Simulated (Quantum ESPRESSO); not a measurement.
# E(M) of CrSe2

Aim: the energy of CrSe2 as a function of the total spin moment of its primitive cell.

Program: Quantum ESPRESSO 7.5. Level of theory: PBEsol; plane waves with GBRV 1.5 PBEsol potentials, no spin-orbit coupling. Results are calculated unless marked as measured.

This is a report of a sequence of runs, with most program output left out.

## (1) The starting structure

Symmetry: P-3m1, No. 164, trigonal system. Conventional cell: a = 3.528 Å, b = 3.528 Å, c = 5.773 Å, α = 90.00°, β = 90.00°, γ = 120.00°. Nearest to Cr lie 6 Se at 2.49 Å. Se has 3 Cr at 2.49 Å nearest. Farther neighbours and most contacts between anions are not listed.

The cell comes from Materials Project 2023-11-01, a database of computed structures, and need not be the stable phase.

## (2) The free run

The input, pw.in:

```
&CONTROL
  calculation = 'scf'
  prefix = 'pwscf'
  outdir = './tmp'
  pseudo_dir = './pseudo'
  disk_io = 'nowf'
/
&SYSTEM
  ibrav = 0
  nat = 3
  ntyp = 2
  ecutwfc = 40
  ecutrho = 280
  nbnd = 22
  occupations = 'smearing'
  smearing = 'fd'
  degauss = 0.00367493
  nspin = 2
  starting_magnetization(1) = 0.2143
  starting_magnetization(2) = 0
/
&ELECTRONS
  conv_thr = 6d-09
  electron_maxstep = 150
  mixing_beta = 0.3
/
ATOMIC_SPECIES
Cr     51.9961 cr_pbesol_v1.5.uspp.F.UPF
Se     78.9710 se_pbesol_v1.uspp.F.UPF
CELL_PARAMETERS angstrom
   3.5280658036    0.0000000000    0.0000000000
  -1.7640329018    3.0553946121    0.0000000000
   0.0000000000    0.0000000000    5.7730268628
ATOMIC_POSITIONS crystal
Cr      0.0000000000    0.0000000000    0.0000000000
Se      0.6666666700    0.3333333300    0.7528510100
Se      0.3333333300    0.6666666700    0.2471489900
K_POINTS automatic
8 8 4 0 0 0
```

The run is started by

```bash
> OMP_NUM_THREADS=1 mpirun -n 2 pw.x -nk 2 -in pw.in > pw.out
```

The job ended after 37 s (2 MPI ranks of Arm Neoverse V1, shared host; peak memory 0.27 GiB; 74 s of CPU time).

Spin moment in the atom's sphere by atom:

| atom | spin moment in the atom's sphere (μB) |
| --- | --- |
| Cr1 | 2.41 |
| Se2 | -0.18 |
| Se3 | -0.18 |

Read from the output:

- smearing term TS: 0.01628 eV
- magnetization: 2.173 μB
- absolute magnetization: 3.153 μB
- final state: ferromagnetic

## (3) Moment fixed at 0 μB

The two spin channels are filled to separate Fermi energies, so that the total moment meets the target. Half of the up one less the down one is the slope dE/dM.

Changes to pw.in since step 2:

```diff
@@ -18,4 +18,5 @@
   nspin = 2
-  starting_magnetization(1) = 0.2143
+  starting_magnetization(1) = 0.0107
   starting_magnetization(2) = 0
+  tot_magnetization = 0
 /
```

Run time: 41 s. Hardware: 2 MPI ranks; peak memory 0.27 GiB.

This step gave:

| Item | Value |
| --- | --- |
| magnetization | 0 μB |
| absolute magnetization | 0 μB |
| half the difference of the two Fermi energies | -0.1 meV |
| largest moment | 0 μB |

## (4) Moment fixed at 0.489 μB

Changes to pw.in since step 3:

```diff
@@ -18,5 +18,5 @@
   nspin = 2
-  starting_magnetization(1) = 0.0107
+  starting_magnetization(1) = 0.0349
   starting_magnetization(2) = 0
-  tot_magnetization = 0
+  tot_magnetization = 0.489
 /
```

Elapsed: 45 s, on 2 MPI ranks; peak memory 0.25 GiB.

Spin moment in the atom's sphere by atom:

| atom | spin moment in the atom's sphere (μB) |
| --- | --- |
| Cr1 | 0.704 |
| Se2 | -0.091 |
| Se3 | -0.091 |

This step gave:

```yaml
magnetization: 0.489 μB
absolute_magnetization: 1.027 μB
half_the_difference_of_the_two_fermi_energies: -191 meV
```

## (5) Moment fixed at 0.978 μB

Changes to pw.in since step 4:

```diff
@@ -18,5 +18,5 @@
   nspin = 2
-  starting_magnetization(1) = 0.0349
+  starting_magnetization(1) = 0.0699
   starting_magnetization(2) = 0
-  tot_magnetization = 0.489
+  tot_magnetization = 0.978
 /
```

Run time: 40 s. Hardware: 2 MPI ranks; peak memory 0.27 GiB.

Numbers from this step:

| Item | Value |
| --- | --- |
| magnetization | 0.978 μB |
| absolute magnetization | 1.919 μB |
| half the difference of the two Fermi energies | -335.7 meV |
| largest moment | 1.337 μB |

## (6) A faulty input

One input was spoiled on purpose, to see how the program answers.

Changes to pw.in since step 5:

```diff
@@ -18,5 +18,5 @@
   nspin = 2
-  starting_magnetization(1) = 0.0699
+  tot_magnetization = 400
+  starting_magnetization(1) = 0.2143
   starting_magnetization(2) = 0
-  tot_magnetization = 0.978
 /
@@ -24,3 +24,3 @@
   conv_thr = 6d-09
-  electron_maxstep = 150
+  electron_maxstep = 60
   mixing_beta = 0.3
```

Elapsed: 0.63 s, on 2 MPI ranks; peak memory 0.05 GiB.

The input was rejected at the start.

The program's message: “setup (1): too few spin up bands”

The fault put into the input: tot_magnetization larger than the electron count.

## (7) All moments

The runs not shown differ in the target, the start and the number of states alone. The point at 2.17 μB is the free run, entered with slope zero.

The energy over the lowest by total spin moment:

| total spin moment (μB a cell) | energy over the lowest (meV a cell) |
| --- | --- |
| 0.00 | 627 |
| 0.49 | 578 |
| 0.98 | 449 |
| 1.47 | 257 |
| 1.96 | 47.6 |
| 2.17 | 0 |
| 2.44 | 28.0 |
| 2.93 | 200 |

The dE/dM by total spin moment:

| total spin moment (μB a cell) | dE/dM (meV/μB) |
| --- | --- |
| 0.00 | -0.0712 |
| 0.49 | -191 |
| 0.98 | -336 |
| 1.47 | -435 |
| 1.96 | -381 |
| 2.17 | 0 |
| 2.44 | 186 |
| 2.93 | 498 |

Largest site moment against total spin moment:

| total spin moment (μB a cell) | largest site moment (μB) |
| --- | --- |
| 0.00 | 1.0e-4 |
| 0.49 | 0.704 |
| 0.98 | 1.34 |
| 1.47 | 1.87 |
| 1.96 | 2.32 |
| 2.17 | 2.41 |
| 2.44 | 2.49 |
| 2.93 | 2.61 |

## (8) Summary of results

* moment of the free run: 2.17 μB a cell
* energy at zero total moment: 627 meV a cell over the lowest
* ΔE/ΔM² from the lowest point to 2.44 and to 1.96 μB: 381 and 1004 meV/μB²

In words: At zero total moment the site moments vanish, so the 627 meV a cell is the energy of forming them. The points show one minimum alone. The cell holds one seeded atom, so opposed orders, which may lie lower, cannot form in it.

[Logs and program files are shortened in this print: banners, set-up blocks, solver, clock and traceback lines can be left out without a mark of their own.]

[Logs are printed without paths, hosts, clocks, repeated set-up lines and the standing remarks that a program may print on its own settings, such as how far it seeks lower states.]

[Hosts, paths, dates, database ids (printed as entryN), source tags and the programs' standing remarks are cut or masked in the printed files.]

[Where a cell is said to come from a database of computed structures, the database is the Materials Project.]
